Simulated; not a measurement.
# Charge state +1 of C_N in AlN (F-43m), part 2 of 2

How does the lattice of AlN (F-43m) respond to C_N at charge +1, and which states lie at the filling edge? The model is a cell of 54 host atoms with 1 N taken out and 1 C put in.

Plane-wave PAW DFT, r2SCAN; relaxation and single points of a defect supercell at fixed charge in a uniform background.

So far: Set-up; Relaxing the atoms, r2SCAN.

### Step 3. Single point

Level of this step: plane-wave PAW DFT, r2SCAN; single point of a charged defect supercell on the structure relaxed with r2SCAN; PAW set soft_1.

Defect states can disperse in a cell of this size, so the energy is taken again at a 2×2×2 shifted mesh, on the relaxed structure. This run also reports how far each state near the gap is spread, and the spin density at the nuclei.

The sampling is now a 2×2×2 shifted mesh.

qp1_M2.point/input.yaml reads:

```yaml
crystal:
  checkpoint: "../qp1_M2.relax.run"
  host: checkpoint
total_charge: 1
basis:
  ecutwfc: 500
  xc_grid: 2
hamiltonian:
  xc: r2scan
  pseudopotentials: { kind: paw, paw: { folder: soft_1 } }
kpoints:
  mp_grid: { grid: [2, 2, 2], shift: [0.5, 0.5, 0.5] }
magnetization:
  spin_polarized: true
  initial_magnetization: 2
  spin_locking: { lock_magnetization: hard }
scf:
  occupations: { method: fermi_dirac, width: 0.01 }
  max_iter: 80
output:
  forces: true
  eigenvalues: true
  charged_corrections:
    epsilon: 4.64
    static_epsilon: 8.51
    defect_position: [0.416667, 0.416667, 0.416667]
  eigenstates: { localisation: true }
  populations: true
  efg: {}
checkpoint:
  read: "../qp1_M2.relax.run"
  write: "../qp1_M2.point.run"
  compress: false
  write_wavefunctions: false
  write_every: 100000
```

On the command line:

```console
> dft run input.yaml --threads 4 --pin off --max-ram 7536MiB --backend cpu --events-out ev --progress --plain --runs-dir out
```

Numbers of over 12 decimals in the logs are rounded to 6 here.

What it wrote:

```text
[...]
crystal.checkpoint: the structure is that of <dir>, a `relax` run, at its step 6: its result, under r2scan at a charge of 1 e; 54 atoms read, 0 with a starting moment; crystal.structure_sha256 for this input is
[...]
Crystal: 54 atoms, lattice volume = 563.102 Å³
Basis set: ecut = 500 eV, 14331 PW (Γ), exchange–correlation on 144×144×144 points (8 copies of the dense FFT grid, shifted against one another)
Bands: 162, of which v1, the nominal top of the filled ones, is band 107 counted from 1 (106 counted from 0)
Symmetry: 1 space group operations
[...]
k-points: 4 of 8 (time reversal used)
[...]
Stability of the state it starts from, as read at its close in the collinear treatment: not read, because the mixer in use, unlike msr1, does not test its closes by its own steps (another_mixer); its run was given moments
Starting moments: Σ|m| = 2 μB on 54 of 54 sites; this step starts from the density that it was given
[...]
SCF iter  10: F=-24936.825442 eV  HF=-24936.825442 eV  |F-HF|=6.55e-11  |Δ(HF+E_count)|=   3.39e-8  Δρ=1.81e-6 (↑1.71e-6 ↓1.81e-6)  dr2=4.96e-8  dr2_τ=3.29e-10  dr2_m=7.24e-10  M=2.000 μB ∫|m|=2.175 μB  ethr=4.67e-11  ⟨swp⟩=12.1  Hψ=5747  notcnv=0
SCF 1 converged in 10 iterations: F = -24936.825442 eV  dr2 = 4.96e-8
[...]
this state was not tested for a lower state beside it, because the mixer in use, unlike msr1, does not test its closes by its own steps (another_mixer; see scf.mixing.algorithm and scf.lower_state_search)
SCF converged after 10 iterations
Magnetization: 2.0000 μB (108.0000 up, 106.0000 down)
Absolute magnetization: 2.1789 μB (∫|ρ↑−ρ↓|, with the PAW one-centre terms)
[...]
Per-site moments (μB) at R_I (Å): [(2.4793867087556308e-5, 0.779210), (0.00418612, 0.776845), (0.00341665, 0.776877), [... 51 left out ...]
Free energy (F): -24936.825442 eV
[...]
Internal energy: -24936.825442 eV  (E = F + TS)
E sigma→0 (E₀):  -24936.825442 eV
Fermi energy:    7.145091 (↑ 8.840763, ↓ 7.145091) eV
[...]
--- Forces (eV/Å), atoms counted from 1 ---
  atom   1  Al     0.04771686     0.04419886     0.04420291
  atom   2  N     -0.03282495    -0.03339597    -0.03360405
  [... 13 atoms left out ...]
  atom  16  N     -0.07991360     0.01779966     0.01158555
  [... 7 atoms left out ...]
  atom  24  N      0.01046246    -0.08081218     0.01786164
  [... 2 atoms left out ...]
  atom  27  Al    -0.00535451    -0.00423603    -0.00584998
  atom  28  C     -0.02891128    -0.02916630    -0.02966866
  atom  29  Al     0.04029851     0.04301622    -0.12851816
  [... 2 atoms left out ...]
  atom  32  N      0.01249142     0.01773361    -0.07854866
  atom  33  Al     0.04021844    -0.12724674     0.04409213
  [... 6 atoms left out ...]
  atom  40  N      0.01516998    -0.07936156     0.01335345
  [... 3 atoms left out ...]
  atom  44  N      0.01796811     0.01287325    -0.08056087
  atom  45  Al    -0.12874904     0.04380537     0.04470701
  [... 9 atoms left out ...]
  max |Σ_I F_I| component: 1.67e-2 eV/Å
--- PAW observables at the nuclei: V_zz in 10²¹ V/m², potentials from the cell's mean, atoms counted from 1 ---
  [... 30 lines on atoms farther from the defect left out ...]
  atom  16  N  V_zz =    +1.039530   η = 0.5044   by run symmetry: allowed
            electrostatic potential = -516.340104 V   contact ρ = 1411.267339 e/Å³   contact ρ_s (e/Å³): all electrons +0.125615, valence +0.213534
  [... 14 lines on atoms farther from the defect left out ...]
  atom  24  N  V_zz =    +1.037963   η = 0.5065   by run symmetry: allowed
[...]
atom  27  Al V_zz =    -0.013523   η = 0.8687   by run symmetry: allowed
[...]
atom  28  C  V_zz =    -6.017962   η = 0.0004   by run symmetry: allowed
[...]
atom  29  Al V_zz =    +3.489744   η = 0.2140   by run symmetry: allowed
[...]
atom  32  N  V_zz =    +1.038246   η = 0.5073   by run symmetry: allowed
[...]
atom  33  Al V_zz =    +3.467863   η = 0.2204   by run symmetry: allowed
[...]
atom  40  N  V_zz =    +1.041517   η = 0.5038   by run symmetry: allowed
[...]
atom  44  N  V_zz =    +1.038973   η = 0.5060   by run symmetry: allowed
[...]
atom  45  Al V_zz =    +3.458189   η = 0.2218   by run symmetry: allowed
[...]
--- Charged-cell corrections in eV (Makov–Payne, q = +1.000 e, ε = 4.640 of the electrons, 8.510 with the ions) ---
[...]
E_corr1          = +0.542727  (monopole, q²α_M/2εL)
  F Makov-Payne    = n/a  (the rows are of the electrons' constant alone; dft place-levels tells what screens the charge)
[...]
--- Band table (eV; the first three rows and the last of 8) ---
[...]
[... further k-points left out ...]
--- Löwdin populations: 54 sites ---
  site symbol       q [e]    m [muB]
     0     Al      1.8750    -0.0002
     1      N      6.0367     0.0059
  [... 13 atoms left out ...]
    15      N      6.0140     0.0816
  [... 7 atoms left out ...]
    23      N      6.0141     0.0815
  [... 2 atoms left out ...]
    26     Al      1.9241    -0.0353
    27      C      4.7352     1.2834
    28     Al      1.9006     0.0199
  [... 2 atoms left out ...]
    31      N      6.0140     0.0816
    32     Al      1.9009     0.0194
  [... 6 atoms left out ...]
    39      N      6.0140     0.0817
  [... 3 atoms left out ...]
    43      N      6.0140     0.0816
    44     Al      1.9010     0.0193
  [... 9 atoms left out ...]
  spilling = 0.007827 (of n_electrons = 214.000000)
```

It took 1.9 min on 4 threads of Arm Neoverse V1, shared host; peak memory 3 GiB; 7.4 min of CPU time.

The column dr2 measures how far the density is from self-consistency, as an energy; F and HF (Harris–Foulkes) agree once it is small.

Under r2SCAN at a 2×2×2 shifted mesh the largest force component on this structure is 0.13 eV/Å, so it isn't at rest in these settings.

From eigenstates.tsv, first k-point; energies on the run's zero. The participation number counts the atoms that a state is spread over, of 54; bands count from 0.

| spin | band | energy (eV) | occupation | participation | largest share on | share |
| --- | --- | --- | --- | --- | --- | --- |
| down | 100 | 6.334 | 1.00 | 31.5 | N44 | 0.04 |
| down | 101 | 6.389 | 1.00 | 29.9 | N42 | 0.06 |
| down | 102 | 6.389 | 1.00 | 29.9 | N50 | 0.07 |
| down | 103 | 6.612 | 1.00 | 24.8 | N6 | 0.07 |
| down | 104 | 6.612 | 1.00 | 24.7 | N52 | 0.07 |
| down | 105 | 6.774 | 1.00 | 5.6 | C28 | 0.39 |
| down | 106 | 7.884 | 0.00 | 4.0 | C28 | 0.47 |
| down | 107 | 7.885 | 0.00 | 4.0 | C28 | 0.47 |
| down | 108 | 11.755 | 0.00 | 47.1 | Al27 | 0.03 |
| down | 109 | 11.833 | 0.00 | 49.5 | Al19 | 0.03 |
| down | 110 | 11.833 | 0.00 | 49.5 | Al3 | 0.03 |
| up | 102 | 6.329 | 1.00 | 24.3 | N50 | 0.10 |
| up | 103 | 6.430 | 1.00 | 27.1 | C28 | 0.09 |
| up | 104 | 6.431 | 1.00 | 27.0 | C28 | 0.09 |
| up | 105 | 6.477 | 1.00 | 8.5 | C28 | 0.30 |
| up | 106 | 6.638 | 1.00 | 32.6 | N36 | 0.05 |
| up | 107 | 6.638 | 1.00 | 32.6 | N52 | 0.05 |
| up | 108 | 11.745 | 0.00 | 47.1 | Al27 | 0.03 |
| up | 109 | 11.813 | 0.00 | 49.7 | Al19 | 0.03 |
| up | 110 | 11.814 | 0.00 | 49.7 | Al3 | 0.03 |
| up | 111 | 12.133 | 0.00 | 52.3 | N18 | 0.03 |
| up | 112 | 12.591 | 0.00 | 48.2 | Al33 | 0.04 |

Under r2SCAN at the first k-point of a 2×2×2 shifted mesh, the highest filled state is spin down, spread over 6 of 54 atoms, and the lowest empty one, 1.11 eV above it, is spin down, spread over 4 of 54 atoms.

Valence electrons by atom (Löwdin), nearest atoms first, with the excess over far atoms of the same element, which can also hold differences between inequivalent host sites (the log counts sites from 0):

| atom | distance from the centre (Å) | electrons | excess |
| --- | --- | --- | --- |
| C28 | 0.10 | 4.735 | - |
| Al45 | 2.01 | 1.901 | 0.024 |
| Al33 | 2.01 | 1.901 | 0.024 |
| Al29 | 2.02 | 1.901 | 0.023 |
| Al27 | 2.04 | 1.924 | 0.047 |
| N44 | 3.08 | 6.014 | -0.025 |
| N32 | 3.08 | 6.014 | -0.025 |
| N40 | 3.09 | 6.014 | -0.025 |

The largest moments in the atoms' spheres: C28 0.76, N40 0.06, N32 0.06, N16 0.06, N44 0.06, N12 0.06 μB.

Isotropic hyperfine couplings from the contact spin densities (Fermi contact term with core polarisation, no dipolar part), the largest:

| atom | isotope | distance from the centre (Å) | contact spin density (e/Å³) | A (MHz) |
| --- | --- | --- | --- | --- |
| C28 | 13C | 0.10 | 0.532 | 44.3 |
| Al27 | 27Al | 2.04 | -0.312 | -27.0 |
| Al19 | 27Al | 4.76 | 0.0648 | 5.6 |
| Al3 | 27Al | 4.76 | 0.0648 | 5.6 |
| Al7 | 27Al | 4.76 | 0.0647 | 5.6 |
| Al45 | 27Al | 2.01 | -0.0372 | -3.2 |
| Al33 | 27Al | 2.01 | -0.0368 | -3.2 |
| N40 | 14N | 3.09 | 0.126 | 3.0 |
| N16 | 14N | 3.09 | 0.126 | 3.0 |
| N32 | 14N | 3.08 | 0.126 | 3.0 |

From the caveats of place-levels on the r2SCAN run of this state at a 2×2×2 shifted mesh, each cut to its opening words:

- charge +1 (2 μB): its alignment with the host at atomic sites is doubtful: the mean over the far sites moves by -0.0969 eV from their farther parts to their nearer, more than [...]
- charge +1 (2 μB): flagged: stability check not made

### Step 4. Outcome

| Quantity | Value |
| --- | --- |
| charge | +1 |
| total moment | 2.00 μB, locked in the input |
| energy gained in the first finished relaxation of this state as set up | 2.08 eV, from the randomly displaced start |
| largest displacement from the ideal sites | 0.15 Å |
| neighbours of C28 | Al 1.94, Al 2.05, Al 2.05, Al 2.05, N 3.05, N 3.05, N 3.05, N 3.09, N 3.09, N 3.09, N 3.09, N 3.09, N 3.09 Å |
| correction by place-levels, image charge and alignment (r2SCAN) | 0.26 eV |
| move of C28 off its site | 0.09 Å |
| highest filled state at the first k-point | spin down, spread over 6 of 54 atoms |
| lowest empty state at the first k-point | 1.11 eV above it, spin down, spread over 4 of 54 atoms |
| largest moment in an atom's sphere | 0.76 μB on C28 |
| largest contact hyperfine coupling | 44 MHz (13C, C28) |

In words: At charge +1 the cell relaxes by 2.08 eV from its start (a figure that depends in part on that start) in its first finished relaxation; after the last one (r2SCAN) atoms stand up to 0.15 Å from the ideal sites; at the first k-point the highest filled state is spread over 6 of 54 atoms and the lowest empty one lies 1.11 eV above it. place-levels (r2SCAN) holds charge +1 at 2 μB (lowest) and 0 μB (0.51 eV over the lowest), and puts (+1/0) at 0.36 eV above the valence top, with a gap of 3.92 eV. The energy fell by 2.082 eV from the randomly displaced start; against the sites as typed, Al27 ends farthest off, by 0.15 Å, once the mean shift is taken out. Against a neutral run at the same places, place-levels reads the difference in charge as narrow (1.01 Å where it is widest against the cell, wide from 1.31 Å); the carrier so read can be that of either run. Limits: r2SCAN makes the gap too small and tends to spread out bound carriers; force components of up to 0.13 eV/Å remain in a run at the final settings.

[Logs are printed without paths, hosts, clocks, repeated set-up lines and the standing remarks that a program may print on its own settings, such as how far it seeks lower states.]

[Hosts, paths, dates, database ids (printed as entryN), source tags and the programs' standing remarks are cut or masked in the printed files.]

[A defect's name tells the site on which it was built; relaxed atoms can leave that site.]

[For some hosts the program warned that the k-mesh of the response run may be too coarse for force constants and the static dielectric constant; such warnings are not shown here.]
